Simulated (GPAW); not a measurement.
# Moment of antiferromagnetic hcp cobalt from a Landau expansion

Spin models of metals usually give each atom a moment of fixed length and let only its direction change. In hcp cobalt this can be tested by turning the ferromagnet into an antiferromagnet. How far does the moment shrink, and how much of the energy between the two orders is then due to coupling between sites?

The antiferromagnetic state considered here has $q=(0,\tfrac12,0)$: the moment reverses from one cell to the next along the second lattice vector. All atoms have moments of the same size, so one variable $m$ describes each order.

## Energy as a function of the moment

Without an applied field the energy is even in the moments. The on-site part is cut off after the fourth order, and the coupling between sites is taken as bilinear in pairs. For order $X$ the energy per atom, measured from the unpolarised state, is

$$E_X(m)=(a-j_X)m^2+bm^4=a_Xm^2+bm^4 .$$

Here $a$ and $b$ belong to the site, and $j_X$ sums the pair terms with the signs set by the order, each pair shared between its two atoms. For $a_X<0$ and $b>0$ the minimum lies at

$$m_X^2=-\frac{a_X}{2b},\qquad E_X=-\frac{a_X^2}{4b}=-bm_X^4 .$$

If $b$ is the same in both orders, it cancels from the ratio of the moments:

$$\frac{m_A}{m_F}=\left(\frac{E_A}{E_F}\right)^{1/4}.$$

The inputs are computed values for the ferromagnet (F) and the antiferromagnet (A).

| quantity | symbol | value | unit | origin |
| --- | --- | --- | --- | --- |
| energy of the ferromagnetic state less the unpolarised one, per Co atom | $E_F$ | −159.8 | meV | computed [1] |
| the same for the antiferromagnetic state | $E_A$ | −12.11 | meV | computed [1] |
| Co site moment, ferromagnetic state | $m_F$ | 1.637 | μB | computed [1] |

[1] Computed: GPAW, LDA, smearing 0.1 eV, collinear, self-consistent; cells on matched meshes.

The energy of the antiferromagnet is thus an input. What is predicted is the moment that goes with it.

## The moment

The ferromagnet fixes both of its coefficients:

$$b=-\frac{E_F}{m_F^4}=\frac{159.8\ \text{meV}}{(1.637\ \mu_B)^4}=22.25\ \text{meV}/\mu_B^4,$$

$$a_F=\frac{2E_F}{m_F^2}=\frac{2\times(-159.8\ \text{meV})}{(1.637\ \mu_B)^2}=-119.3\ \text{meV}/\mu_B^2 .$$

The ratio of the energies is

$$\frac{E_A}{E_F}=\frac{-12.11\ \text{meV}}{-159.8\ \text{meV}}=0.07578,$$

and the moment follows from its fourth root:

$$m_A=1.637\ \mu_B\times0.07578^{1/4}=0.8589\ \mu_B,$$

$$\delta m=m_A-m_F=0.8589\ \mu_B-1.637\ \mu_B=-0.778\ \mu_B .$$

The fourth root is why a state with so little binding energy keeps about half the moment.

## Coupling between sites and relaxation of the size

The quadratic coefficient of the antiferromagnet is

$$a_A=-2bm_A^2=-2\times22.25\times0.8589^2=-32.83\ \text{meV}/\mu_B^2 .$$

Reversing the moments at their full ferromagnetic size changes only the pair terms, and costs

$$\Delta E_{\text{rigid}}=(a_A-a_F)m_F^2=(-32.83+119.3)\times1.637^2=232\ \text{meV}$$

per atom. This would put the antiferromagnet about 72 meV above the unpolarised state. It becomes bound only because the moment can shrink. Completing the square in $E_A(m)$ gives the energy gained:

$$E_{\text{relax}}=b(m_A^2-m_F^2)^2=22.25\times(0.8589^2-1.637^2)^2=83.9\ \text{meV}.$$

The difference of the two terms is 148 meV, which agrees within rounding with $E_A-E_F$ taken directly from the data. A rigid-spin model fitted to that net difference would therefore understate the intersite cost at fixed moment.

The order energy is also large beside the energy of forming the ferromagnetic moment:

$$\eta=\frac{|E_A-E_F|}{|E_F|}=\frac{|-12.11+159.8|}{159.8}=0.92 .$$

For a localised moment this ratio would be small.

The separation has a limit. The two orders give $j_F-j_A=a_A-a_F$, but not $a$ itself: adding one constant to $a$, $j_F$ and $j_A$ leaves every energy unchanged. The relaxation energy likewise contains both on-site and pair terms. Finding $a$ would need an assumed range for the couplings, or a state of disordered moments in which the pair terms average out.

## How far the estimate can be trusted

The largest doubt is the cut-off at fourth order. Ferromagnetic cobalt has a nearly full majority d band, so its energy should rise steeply when the moment is pushed beyond $m_F$. A positive sixth-order term describes such stiffening. In the extreme case where a term $cm^6$ replaces $bm^4$ altogether, the minimum has $E_X=-2cm_X^6$. The fourth root becomes a sixth root, and $m_A$ rises to roughly 1.1 $\mu_B$. This error points upwards.

The common $b$ is the second doubt, since the band structure changes with the order. Because $m_A\propto b^{-1/4}$ at given $E_A$, a factor of two in the antiferromagnet's $b$ would move the moment by less than a fifth, in either direction.

Third, the smearing of 0.1 eV is wide beside $E_A$. The law requires the free energy that the calculation minimises; an energy extrapolated to zero smearing could differ from it appreciably. An error of half in $E_A$ would shift $m_A$ by roughly 0.1 $\mu_B$.

## Committed values

For the LDA site moment, defined as in the ferromagnet, the estimate is

$$m_A=0.86^{+0.3}_{-0.2}\ \mu_B,\qquad \delta m=-0.78^{+0.3}_{-0.2}\ \mu_B .$$

The wider upper side allows for the stiffening near saturation. The central values are left as worked, because the data do not fix the size of a sixth-order term.

## The estimate against the self-consistent moment

| quantity | this estimate | held against | unit | estimate less reference |
| --- | --- | --- | --- | --- |
| Co moment, antiferromagnetic state | 0.8589 | 0.9104 (a) | μB | −0.051 (−5.7 %) |
| change of the moment | −0.778 | −0.726 (a) | μB | −0.052 |

(a) Full calculation: GPAW, LDA, k mesh 12×6×12, smearing 0.1 eV, self-consistent moment in the same sphere.

The bar held, but it was too wide: its upper side is about six times the miss. The two rows are a single test, because the change of the moment is taken from the same ferromagnetic value. The reference comes from the same level of theory as the input energies, so the test is of the link between energy and moment, not of LDA. Nor is the antiferromagnet claimed for real cobalt, which is ferromagnetic. The starting structure came from the Crystallography Open Database.

The opening question, how far the moment shrinks, is answered here for one order only. The part above the table leaves out a second antiferromagnetic start, which it should have named. There the two atoms of the hcp cell, and with them successive close-packed layers, began with opposite moments. That order did not survive: the moments vanished and the calculation ended in the unpolarised state. The shrinkage therefore depends on the pattern of reversal. The order with $q=(0,\tfrac12,0)$ keeps more than half the ferromagnetic moment, while the layered one keeps none. The collapse is no further test of the fourth root, which gives zero moment for zero binding energy in any case.

The estimate is low, the direction expected from stiffening near saturation. With a term $cm^6$ common to both orders, the minimum obeys

$$-\frac{E_X}{m_X^4}=b+2cm_X^2 .$$

The left side is 22.25 meV/$\mu_B^4$ in the ferromagnet and, with the reference moment, roughly 18 in the antiferromagnet. A positive $c$ would account for this fall if $2cm_F^2$ made up about 30 % of the ferromagnetic value. So would a quartic coefficient about a fifth smaller in the antiferromagnet, with no sixth-order term. Both are plausible, since the density of states near the Fermi level differs between the orders, and two energies with two moments cannot tell them apart.

The choice of energy is not the cause. $E_F$ and $E_A$ are differences of the free energies that the calculation minimises, as the law requires, and the moments belong to the same smearing width.

## What this does to the energy separation

The earlier text gave the 232 meV for reversing rigid moments without an error bar and assigned all of it to the pair terms. That was too firm. Refitted to the reference moment, the cost falls to roughly 220 meV with the common sixth-order term, and to roughly 210 meV with a separate $b$ for each order. In the second case part of it is no longer a bilinear pair energy at all.

The moment test cannot decide this, because the fourth root that makes $m_A$ forgiving also hides changes in $b$. The rigid cost also relies on the antiferromagnet's energy curve well beyond its minimum, where neither state tests it. A calculation with the antiferromagnetic moments held at $m_F$ would do so directly.

All these costs belong to the order with $q=(0,\tfrac12,0)$. For the layered order, L, the loss of the moment gives only a bound: with $b>0$ it requires $a_L=a-j_L\ge0$. In the fourth-order form, reversing rigid moments into that pattern then costs at least $-a_Fm_F^2=-2E_F$. In meV per atom this is 2 × 159.8 = 319.6, more than the 232 meV found for the other order. A positive sixth-order term would lower this bound somewhat. The bound does not fix $a$ itself, and it rests on a single start, which cannot exclude a layered state with a finite moment outside the fourth-order form.

Measured cost of this study's runs, whether or not they are used above (GPAW, LDA, Co, cutoff 550 eV), all on 4 MPI ranks of Arm Neoverse V2, shared host:

| run | atoms | k-mesh | runs | wall time |
| --- | --- | --- | --- | --- |
| whole script | 2 | 12×12×12 | 3 | 9.2 to 33 s each |
| whole script | 4 | 12×6×12 | 1 | 2.8 min |
| whole script (not converged) | 2 | 12×12×12 | 1 | 6.4 min |
